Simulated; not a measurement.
# Convergence of a linear-scaling basis for In2Si2O7 with scattered vacancies (77 atoms), part 2 of 4

Wanted: errors and times of a linear-scaling basis for In2Si2O7 with scattered vacancies (77 atoms). A setting counts as converged where the r.m.s. difference of forces stays under 1 % of the r.m.s. force.

Kohn-Sham DFT, PBE, PAW (set soft_2), plane waves.

The cell: 14 In, 14 Si and 49 O. The main run has no spin polarisation.

So far. Step 3 (Support functions medium): Forces differ from the reference by 1.1 meV/Å r.m.s., 0.10 % of their size, well within a tolerance of 1 %; the energy by -5.6 meV/atom. It took 10 min and 76 cycles; the reference's time can't be set against it, since the two runs asked for unlike analyses. Step 4 (Support functions low): Forces differ from the reference by 1.1 meV/Å r.m.s., 0.10 % of their size, well within a tolerance of 1 %; the energy by -5.5 meV/atom.

## 5. Support functions medium, spacing 0.33 Å (grid laid 0.314 Å)

The grid spacing sets how fine a wave the support functions can hold. The typed value is an upper bound: the grid laid has 48×30×30 points, 0.314 Å apart at most. Besides, the program derives a nominal cutoff of 464 eV for this run, against the reference's 420.

This step: Kohn-Sham DFT, PBE, PAW (set soft_2), localised support functions (medium).

The input, input.yaml:

```yaml
crystal:
  lattice:
    - [13.252, 0.0, 0.0]
    - [0.0, 8.604, 0.0]
    - [-2.10808, 0.0, 9.17493]
  atoms:
    [... the 77 atom lines of step 2 ...]
kpoints:
  mp_grid: { grid: [1, 2, 2] }
hamiltonian:
  xc: pbe
scf:
  occupations: { method: gaussian, width: 0.05 }
  eigensolver: { kind: { support_functions: { accuracy: medium, spacing: 0.33 } } }
  max_iter: 150
output:
  forces: true
```

Run with:

```bash
$ dft run input.yaml --threads 4 --pin off --max-ram 8192MiB --backend cpu --events-out ev --progress --plain --runs-dir out
```

Numbers of over 12 decimals in the logs are rounded to 6 here.

The log of the run:

```text
Warning: scf.eigensolver.kind.support_functions: disabling space-group detection — the functions' gradient is summed over unrotated k-points, so no spatial operation reduces the k-mesh or symmetrises the density; time reversal is kept, so that k and −k are solved as one point where they differ and the mesh holds both, and exact exchange and, on two spinor components, a DFT+U term hold to it where the run has them: [...]
Warning: basis.ecutwfc = 464 eV, auto-derived: no grid that the accuracy of the support functions lays serves the files at the lower one that their records recommend; a deck with other species or settings can derive another value
settings of this run that can trade accuracy for cost: scf.eigensolver.kind.support_functions [...]
Engine: dft, aarch64-unknown-linux-gnu
Pseudopotentials: kind: paw
Pseudopotential: In, paw, valence charge 13, recommended cutoff 420 eV (normal), In.paw
Pseudopotential: Si, paw, valence charge 4, recommended cutoff 420 eV (normal), Si.paw
Pseudopotential: O, paw, valence charge 6, recommended cutoff 420 eV (normal), O.paw
[... 5 lines on functional and potentials left out ...]
Crystal: 77 atoms, lattice volume = 1046.127 Å³
Basis set: ecut = 464 eV, 23751 PW (Γ), exchange–correlation on 192×128×144 points (8 copies of the dense FFT grid, shifted against one another)
Bands: 320, of which v1, the nominal top of the filled ones, is band 266 counted from 1 (265 counted from 0)
Symmetry: 1 space group operations
k-points: 4
[... 7 lines on functional and potentials left out ...]
Initial density: superposition of atomic densities (chi_scale 0.1, normalization cell, long waves kept (reshape's long-wave potential 0.91 eV rms))
Initial wavefunctions: pseudopotential atomic-orbital guess
Eigensolver: Support functions (medium, 48×30×30 points, laid for a spacing of at most 0.330000 Å, radius 3.669294 Å, up to 3.669875 Å in less dense regions, 3 species' potentials softened for the grid, 3 wholly corrected for its errors in the mean over positions, 3 with the egg-box correction, energy correction by stochastic trace)
Functional: x = pbe(κ = 0.804, μ = 0.219515), c = pbe(β = 0.066725)
SCF iter   1: F=—  HF=-115058.153610 eV  |F-HF|=—  |Δ(HF+E_count)|=         —  Δρ=1.43e-1  dr2=3.71e2  ethr=1.00e-1
preconditioner: auto → Kerker (q_TF=auto, 2.438 Å⁻¹)  [metal: Δε(μ)=0.035 eV  Ē_g=16.083 eV  σ=0.050 eV  W_gap=0.38  n_scr=262 (ndim 8)  ℏωp=26.5 eV  f_vac=0.024  D(μ)=14.06/eV (n_scr^D=70)]
SCF iter   2: F=—  HF=-115157.482437 eV  |F-HF|=—  |Δ(HF+E_count)|=    9.93e1  Δρ=1.91e-1  dr2=3.79e2  ethr=6.98e-2
SCF iter   3: F=—  HF=-115081.456316 eV  |F-HF|=—  |Δ(HF+E_count)|=         —  Δρ=1.42e-1  dr2=2.61e2  ethr=6.98e-2  κ⁻¹=1.0e0(r=1)
preconditioner: auto → Resta (q_TF=auto, 2.438 Å⁻¹)  ε∞=12.8  [insulator: Δε(μ)=0.164 eV  Ē_g=15.336 eV  σ=0.050 eV  W_gap=0.98  n_scr=262 (ndim 8)  ℏωp=26.4 eV  f_vac=0.017  D(μ)=1.29/eV (n_scr^D=0)  ε∞_Penn≈4.0]
SCF iter   4: F=—  HF=-115036.387352 eV  |F-HF|=—  |Δ(HF+E_count)|=    4.51e1  Δρ=1.09e-1  dr2=2.48e2  ethr=4.91e-2  κ⁻¹=4.3e-1(r=2)
SCF iter   5: F=—  HF=-115020.958903 eV  |F-HF|=—  |Δ(HF+E_count)|=    1.54e1  Δρ=6.73e-2  dr2=8.05e1  ethr=4.66e-2  κ⁻¹=3.1e-1(r=3)
SCF iter   6: F=—  HF=-115080.586753 eV  |F-HF|=—  |Δ(HF+E_count)|=    5.96e1  Δρ=7.79e-2  dr2=7.79e1  ethr=1.51e-2  κ⁻¹=3.1e-1(r=3)
SCF iter   7: F=—  HF=-115118.829815 eV  |F-HF|=—  |Δ(HF+E_count)|=    3.82e1  Δρ=1.60e-1  dr2=4.58e2  ethr=1.46e-2  κ⁻¹=1.9e-2(r=4)
SCF iter   8: F=—  HF=-115088.435698 eV  |F-HF|=—  |Δ(HF+E_count)|=    3.04e1  Δρ=9.57e-2  dr2=1.73e2  ethr=1.46e-2  κ⁻¹=3.0e-2(r=5)
SCF iter   9: F=—  HF=-115080.894585 eV  |F-HF|=—  |Δ(HF+E_count)|=    7.54e0  Δρ=6.40e-2  dr2=7.49e1  ethr=1.46e-2  κ⁻¹=6.4e-3(r=6)
SCF iter  10: F=—  HF=-115079.429053 eV  |F-HF|=—  |Δ(HF+E_count)|=    1.47e0  Δρ=4.81e-2  dr2=5.33e1  ethr=1.41e-2  κ⁻¹=4.2e-3(r=7)
[...]
SCF iter  24: F=—  HF=-115077.270128 eV  |F-HF|=—  |Δ(HF+E_count)|=   2.42e-3  Δρ=4.83e-3  dr2=3.68e-1  ethr=1.32e-4  κ⁻¹=8.7e-3(r=7)
[...]
SCF iter  30: F=—  HF=-115077.278847 eV  |F-HF|=—  |Δ(HF+E_count)|=   1.14e-2  Δρ=6.34e-3  dr2=6.12e-1  ethr=6.92e-5  κ⁻¹=1.7e-2(r=7)
SCF iter  31: F=—  HF=-115077.269779 eV  |F-HF|=—  |Δ(HF+E_count)|=   9.07e-3  Δρ=5.94e-3  dr2=5.68e-1  ethr=6.92e-5  κ⁻¹=2.1e-2(r=7)
SCF iter  32: F=—  HF=-115077.262146 eV  |F-HF|=—  |Δ(HF+E_count)|=   7.63e-3  Δρ=3.20e-3  dr2=2.29e-1  ethr=6.92e-5  κ⁻¹=1.7e-2(r=7)
SCF iter  33: F=—  HF=-115077.275979 eV  |F-HF|=—  |Δ(HF+E_count)|=   1.38e-2  Δρ=6.43e-3  dr2=6.30e-1  ethr=4.30e-5  κ⁻¹=1.5e-2(r=7)
```

Elapsed: 2.6 min, on 4 threads of Arm Neoverse V2, shared host; peak memory 1.9 GiB.

Residual by cycle:

cycle, log10 residual and a bar from the least value:
```
        1        2.6 #############################
        4        2.4 ###########################
        7        2.7 ##############################
       10        1.7 #####################
       13        1.0 ##############
       16        1.4 ##################
       18        0.6 ##########
       21        0.7 ###########
       24       -0.4 
       27       -0.4 #
       30       -0.2 ##
       33       -0.2 ##
```

The run was cut off at its time limit.

After 33 cycles the residual stands at 0.63.

The SCF had stalled; other mixing or a wider smearing would be the next things to try.

## 6. Support functions medium, spacing 0.275 Å (grid laid 0.261 Å)

The grid spacing sets how fine a wave the support functions can hold. The typed value is an upper bound: the grid laid has 54×36×36 points, 0.261 Å apart at most. Besides, the program derives a nominal cutoff of 464 eV for this run, against the reference's 420.

input.yaml, the sections that differ from step 5:

```yaml
scf:
  occupations: { method: gaussian, width: 0.05 }
  eigensolver: { kind: { support_functions: { accuracy: medium, spacing: 0.275 } } }
  max_iter: 150
# crystal, kpoints, hamiltonian, output: as in step 5
```

The log of the run:

```text
Warning: scf.eigensolver.kind.support_functions: disabling space-group detection — the functions' gradient is summed over unrotated k-points, so no spatial operation reduces the k-mesh or symmetrises the density; time reversal is kept, so that k and −k are solved as one point where they differ and the mesh holds both, and exact exchange and, on two spinor components, a DFT+U term hold to it where the run has them: [...]
Warning: basis.ecutwfc = 464 eV, auto-derived: no grid that the accuracy of the support functions lays serves the files at the lower one that their records recommend; a deck with other species or settings can derive another value
settings of this run that can trade accuracy for cost: scf.eigensolver.kind.support_functions [...]
Engine: dft, aarch64-unknown-linux-gnu
Pseudopotentials: kind: paw
Pseudopotential: In, paw, valence charge 13, recommended cutoff 420 eV (normal), In.paw
Pseudopotential: Si, paw, valence charge 4, recommended cutoff 420 eV (normal), Si.paw
Pseudopotential: O, paw, valence charge 6, recommended cutoff 420 eV (normal), O.paw
[... 5 lines on functional and potentials left out ...]
Crystal: 77 atoms, lattice volume = 1046.127 Å³
Basis set: ecut = 464 eV, 23751 PW (Γ), exchange–correlation on 192×128×144 points (8 copies of the dense FFT grid, shifted against one another)
Bands: 320, of which v1, the nominal top of the filled ones, is band 266 counted from 1 (265 counted from 0)
Symmetry: 1 space group operations
k-points: 4
[... 7 lines on functional and potentials left out ...]
Initial density: superposition of atomic densities (chi_scale 0.1, normalization cell, long waves kept (reshape's long-wave potential 0.91 eV rms))
Initial wavefunctions: pseudopotential atomic-orbital guess
Eigensolver: Support functions (medium, 54×36×36 points, laid for a spacing of at most 0.275000 Å, radius 3.669294 Å, up to 3.669875 Å in less dense regions, 3 species' potentials softened for the grid, 3 wholly corrected for its errors in the mean over positions, 3 with the egg-box correction, energy correction by stochastic trace)
Functional: x = pbe(κ = 0.804, μ = 0.219515), c = pbe(β = 0.066725)
SCF iter   1: F=—  HF=-115060.680583 eV  |F-HF|=—  |Δ(HF+E_count)|=         —  Δρ=1.44e-1  dr2=3.75e2  ethr=1.00e-1
preconditioner: auto → Kerker (q_TF=auto, 2.438 Å⁻¹)  [metal: Δε(μ)=0.030 eV  Ē_g=16.082 eV  σ=0.050 eV  W_gap=0.33  n_scr=262 (ndim 8)  ℏωp=26.5 eV  f_vac=0.024  D(μ)=15.06/eV (n_scr^D=74)]
SCF iter   2: F=—  HF=-115160.435543 eV  |F-HF|=—  |Δ(HF+E_count)|=    9.98e1  Δρ=1.95e-1  dr2=3.89e2  ethr=7.04e-2
SCF iter   3: F=—  HF=-115083.683803 eV  |F-HF|=—  |Δ(HF+E_count)|=         —  Δρ=1.45e-1  dr2=2.67e2  ethr=7.04e-2  κ⁻¹=1.0e0(r=1)
preconditioner: auto → Resta (q_TF=auto, 2.438 Å⁻¹)  ε∞=12.9  [insulator: Δε(μ)=0.132 eV  Ē_g=15.323 eV  σ=0.050 eV  W_gap=0.94  n_scr=262 (ndim 8)  ℏωp=26.4 eV  f_vac=0.016  D(μ)=3.22/eV (n_scr^D=6)  ε∞_Penn≈4.0]
SCF iter   4: F=—  HF=-115037.455698 eV  |F-HF|=—  |Δ(HF+E_count)|=    4.62e1  Δρ=1.11e-1  dr2=2.54e2  ethr=5.02e-2  κ⁻¹=4.3e-1(r=2)
SCF iter   5: F=—  HF=-115021.846542 eV  |F-HF|=—  |Δ(HF+E_count)|=    1.56e1  Δρ=6.85e-2  dr2=8.30e1  ethr=4.78e-2  κ⁻¹=3.1e-1(r=3)
SCF iter   6: F=—  HF=-115081.982635 eV  |F-HF|=—  |Δ(HF+E_count)|=    6.01e1  Δρ=7.95e-2  dr2=7.83e1  ethr=1.56e-2  κ⁻¹=3.1e-1(r=3)
SCF iter   7: F=—  HF=-115118.574330 eV  |F-HF|=—  |Δ(HF+E_count)|=    3.66e1  Δρ=1.59e-1  dr2=4.50e2  ethr=1.47e-2  κ⁻¹=2.0e-2(r=4)
SCF iter   8: F=—  HF=-115089.157066 eV  |F-HF|=—  |Δ(HF+E_count)|=    2.94e1  Δρ=9.46e-2  dr2=1.66e2  ethr=1.47e-2  κ⁻¹=3.1e-2(r=5)
SCF iter   9: F=—  HF=-115081.532082 eV  |F-HF|=—  |Δ(HF+E_count)|=    7.62e0  Δρ=6.50e-2  dr2=7.59e1  ethr=1.47e-2  κ⁻¹=6.0e-3(r=6)
SCF iter  10: F=—  HF=-115080.408300 eV  |F-HF|=—  |Δ(HF+E_count)|=    1.12e0  Δρ=5.47e-2  dr2=6.90e1  ethr=1.43e-2  κ⁻¹=3.5e-3(r=7)
[...]
SCF iter  37: F=—  HF=-115077.979396 eV  |F-HF|=—  |Δ(HF+E_count)|=   6.36e-3  Δρ=8.32e-3  dr2=1.13e0  ethr=4.93e-5  κ⁻¹=1.6e-2(r=7)
[...]
SCF iter  41: F=—  HF=-115077.963767 eV  |F-HF|=—  |Δ(HF+E_count)|=   5.60e-3  Δρ=3.99e-3  dr2=2.93e-1  ethr=4.93e-5  κ⁻¹=7.4e-2(r=7)
SCF iter  42: F=—  HF=-115078.003812 eV  |F-HF|=—  |Δ(HF+E_count)|=   4.00e-2  Δρ=1.19e-2  dr2=2.81e0  ethr=4.93e-5  κ⁻¹=1.1e-2(r=7)
SCF iter  43: F=—  HF=-115077.969717 eV  |F-HF|=—  |Δ(HF+E_count)|=   3.41e-2  Δρ=5.09e-3  dr2=4.45e-1  ethr=4.93e-5  κ⁻¹=4.0e-2(r=7)
SCF iter  44: F=—  HF=-115078.004743 eV  |F-HF|=—  |Δ(HF+E_count)|=   3.50e-2  Δρ=1.54e-2  dr2=3.71e0  ethr=4.93e-5  κ⁻¹=8.8e-3(r=7)
SCF iter  45: F=—  HF=-115077.978077 eV  |F-HF|=—  |Δ(HF+E_count)|=   2.67e-2  Δρ=7.82e-3  dr2=9.25e-1  ethr=3.47e-5
Mixer restart at iter 45: flushing history
iteration 45: the SCF's residuals had fallen too slowly under its mixing. It goes on by minimising its free energy, and can end on another state than longer mixing would; under `scf.algorithm: density_mixing` no SCF does so, but by `scf.convergence.dm_fallback`
```

It took 4.4 min on 4 threads; peak memory 2.5 GiB.

Residual by cycle:

cycle, log10 residual and a bar from the least value:
```
        1        2.6 ##############################
        5        1.9 ########################
        9        1.9 #######################
       13        1.1 ################
       17        0.8 #############
       21        0.7 ############
       25       -0.4 #
       29       -0.5 
       33       -0.5 
       37        0.1 ######
       41       -0.5 
       45        0.0 #####
```

The run was cut off at its time limit.

After 45 cycles the residual stands at 0.93.

The SCF had stalled; other mixing or a wider smearing would be the next things to try.

## 7. Support functions medium, spacing 0.238 Å (grid laid 0.221 Å)

The grid spacing sets how fine a wave the support functions can hold. The typed value is an upper bound: the grid laid has 60×48×48 points, 0.221 Å apart at most. Besides, the program derives a nominal cutoff of 464 eV for this run, against the reference's 420.

input.yaml, the sections that differ from step 6:

```yaml
scf:
  occupations: { method: gaussian, width: 0.05 }
  eigensolver: { kind: { support_functions: { accuracy: medium, spacing: 0.238 } } }
  max_iter: 150
# crystal, kpoints, hamiltonian, output: as in step 6
```

The log of the run:

```text
Warning: scf.eigensolver.kind.support_functions: disabling space-group detection — the functions' gradient is summed over unrotated k-points, so no spatial operation reduces the k-mesh or symmetrises the density; time reversal is kept, so that k and −k are solved as one point where they differ and the mesh holds both, and exact exchange and, on two spinor components, a DFT+U term hold to it where the run has them: [...]
Warning: basis.ecutwfc = 464 eV, auto-derived: no grid that the accuracy of the support functions lays serves the files at the lower one that their records recommend; a deck with other species or settings can derive another value
settings of this run that can trade accuracy for cost: scf.eigensolver.kind.support_functions [...]
Engine: dft, aarch64-unknown-linux-gnu
Pseudopotentials: kind: paw
Pseudopotential: In, paw, valence charge 13, recommended cutoff 420 eV (normal), In.paw
Pseudopotential: Si, paw, valence charge 4, recommended cutoff 420 eV (normal), Si.paw
Pseudopotential: O, paw, valence charge 6, recommended cutoff 420 eV (normal), O.paw
[... 5 lines on functional and potentials left out ...]
Crystal: 77 atoms, lattice volume = 1046.127 Å³
Basis set: ecut = 464 eV, 23751 PW (Γ), exchange–correlation on 192×128×144 points (8 copies of the dense FFT grid, shifted against one another)
Bands: 320, of which v1, the nominal top of the filled ones, is band 266 counted from 1 (265 counted from 0)
Symmetry: 1 space group operations
k-points: 4
[... 7 lines on functional and potentials left out ...]
Initial density: superposition of atomic densities (chi_scale 0.1, normalization cell, long waves kept (reshape's long-wave potential 0.91 eV rms))
Initial wavefunctions: pseudopotential atomic-orbital guess
Eigensolver: Support functions (medium, 60×48×48 points, laid for a spacing of at most 0.238000 Å, radius 3.669294 Å, up to 3.669875 Å in less dense regions, 3 species' potentials softened for the grid, 2 wholly corrected for its errors in the mean over positions, 3 with the egg-box correction, energy correction by stochastic trace)
Functional: x = pbe(κ = 0.804, μ = 0.219515), c = pbe(β = 0.066725)
SCF iter   1: F=—  HF=-115061.100176 eV  |F-HF|=—  |Δ(HF+E_count)|=         —  Δρ=1.44e-1  dr2=3.75e2  ethr=1.00e-1
preconditioner: auto → Kerker (q_TF=auto, 2.438 Å⁻¹)  [metal: Δε(μ)=0.031 eV  Ē_g=16.076 eV  σ=0.050 eV  W_gap=0.34  n_scr=262 (ndim 8)  ℏωp=26.5 eV  f_vac=0.024  D(μ)=15.08/eV (n_scr^D=74)]
SCF iter   2: F=—  HF=-115161.275003 eV  |F-HF|=—  |Δ(HF+E_count)|=    1.00e2  Δρ=1.95e-1  dr2=3.90e2  ethr=7.05e-2
SCF iter   3: F=—  HF=-115084.154180 eV  |F-HF|=—  |Δ(HF+E_count)|=         —  Δρ=1.45e-1  dr2=2.67e2  ethr=7.05e-2  κ⁻¹=1.0e0(r=1)
preconditioner: auto → Resta (q_TF=auto, 2.438 Å⁻¹)  ε∞=12.9  [insulator: Δε(μ)=0.130 eV  Ē_g=15.318 eV  σ=0.050 eV  W_gap=0.93  n_scr=262 (ndim 8)  ℏωp=26.4 eV  f_vac=0.016  D(μ)=3.40/eV (n_scr^D=8)  ε∞_Penn≈4.0]
SCF iter   4: F=—  HF=-115037.855045 eV  |F-HF|=—  |Δ(HF+E_count)|=    4.63e1  Δρ=1.11e-1  dr2=2.55e2  ethr=5.03e-2  κ⁻¹=4.3e-1(r=2)
SCF iter   5: F=—  HF=-115022.225967 eV  |F-HF|=—  |Δ(HF+E_count)|=    1.56e1  Δρ=6.87e-2  dr2=8.36e1  ethr=4.79e-2  κ⁻¹=3.1e-1(r=3)
SCF iter   6: F=—  HF=-115082.164088 eV  |F-HF|=—  |Δ(HF+E_count)|=    5.99e1  Δρ=7.93e-2  dr2=7.86e1  ethr=1.57e-2  κ⁻¹=3.1e-1(r=3)
SCF iter   7: F=—  HF=-115118.167104 eV  |F-HF|=—  |Δ(HF+E_count)|=    3.60e1  Δρ=1.59e-1  dr2=4.50e2  ethr=1.48e-2  κ⁻¹=2.0e-2(r=4)
SCF iter   8: F=—  HF=-115089.181722 eV  |F-HF|=—  |Δ(HF+E_count)|=    2.90e1  Δρ=9.55e-2  dr2=1.70e2  ethr=1.48e-2  κ⁻¹=3.1e-2(r=5)
SCF iter   9: F=—  HF=-115081.218205 eV  |F-HF|=—  |Δ(HF+E_count)|=    7.96e0  Δρ=6.41e-2  dr2=7.42e1  ethr=1.48e-2  κ⁻¹=6.3e-3(r=6)
SCF iter  10: F=—  HF=-115080.000240 eV  |F-HF|=—  |Δ(HF+E_count)|=    1.22e0  Δρ=5.17e-2  dr2=6.18e1  ethr=1.40e-2  κ⁻¹=3.8e-3(r=7)
[...]
SCF iter  45: F=—  HF=-115077.615356 eV  |F-HF|=—  |Δ(HF+E_count)|=   9.95e-4  Δρ=5.06e-4  dr2=4.63e-3  ethr=2.65e-6  κ⁻¹=3.1e-2(r=7)
[...]
SCF iter  51: F=—  HF=-115077.616081 eV  |F-HF|=—  |Δ(HF+E_count)|=   5.30e-4  Δρ=6.35e-4  dr2=7.93e-3  ethr=6.18e-7  κ⁻¹=2.3e-2(r=7)
SCF iter  52: F=—  HF=-115077.616252 eV  |F-HF|=—  |Δ(HF+E_count)|=   1.70e-4  Δρ=9.36e-4  dr2=1.40e-2  ethr=6.18e-7  κ⁻¹=1.2e-2(r=7)
SCF iter  53: F=—  HF=-115077.616196 eV  |F-HF|=—  |Δ(HF+E_count)|=   5.53e-5  Δρ=5.75e-4  dr2=5.05e-3  ethr=6.18e-7  κ⁻¹=3.3e-2(r=7)
SCF iter  54: F=—  HF=-115077.616272 eV  |F-HF|=—  |Δ(HF+E_count)|=   7.57e-5  Δρ=5.99e-4  dr2=6.25e-3  ethr=6.18e-7  κ⁻¹=2.8e-2(r=7)
```

The job ended after 6.7 min (4 threads; peak memory 2.8 GiB).

Residual by cycle:

cycle, log10 residual and a bar from the least value:
```
        1        2.6 ##############################
        6        1.9 ##########################
       11        1.2 ######################
       15        1.0 ####################
       20        0.1 ###############
       25        0.5 ##################
       30       -0.6 ###########
       35       -0.5 ############
       40       -1.9 ####
       44       -1.4 #######
       49       -2.5 
       54       -2.2 ##
```

The run was cut off at its time limit.

After 54 cycles the residual stands at 0.0063.

The session had allowed this step about 6.7 min.

(Part 2 of 4 ends here.)

[Logs are printed without paths, hosts, clocks, repeated set-up lines and the standing remarks that a program may print on its own settings, such as how far it seeks lower states.]

[Hosts, paths, dates, database ids (printed as entryN), source tags and the programs' standing remarks are cut or masked in the printed files.]
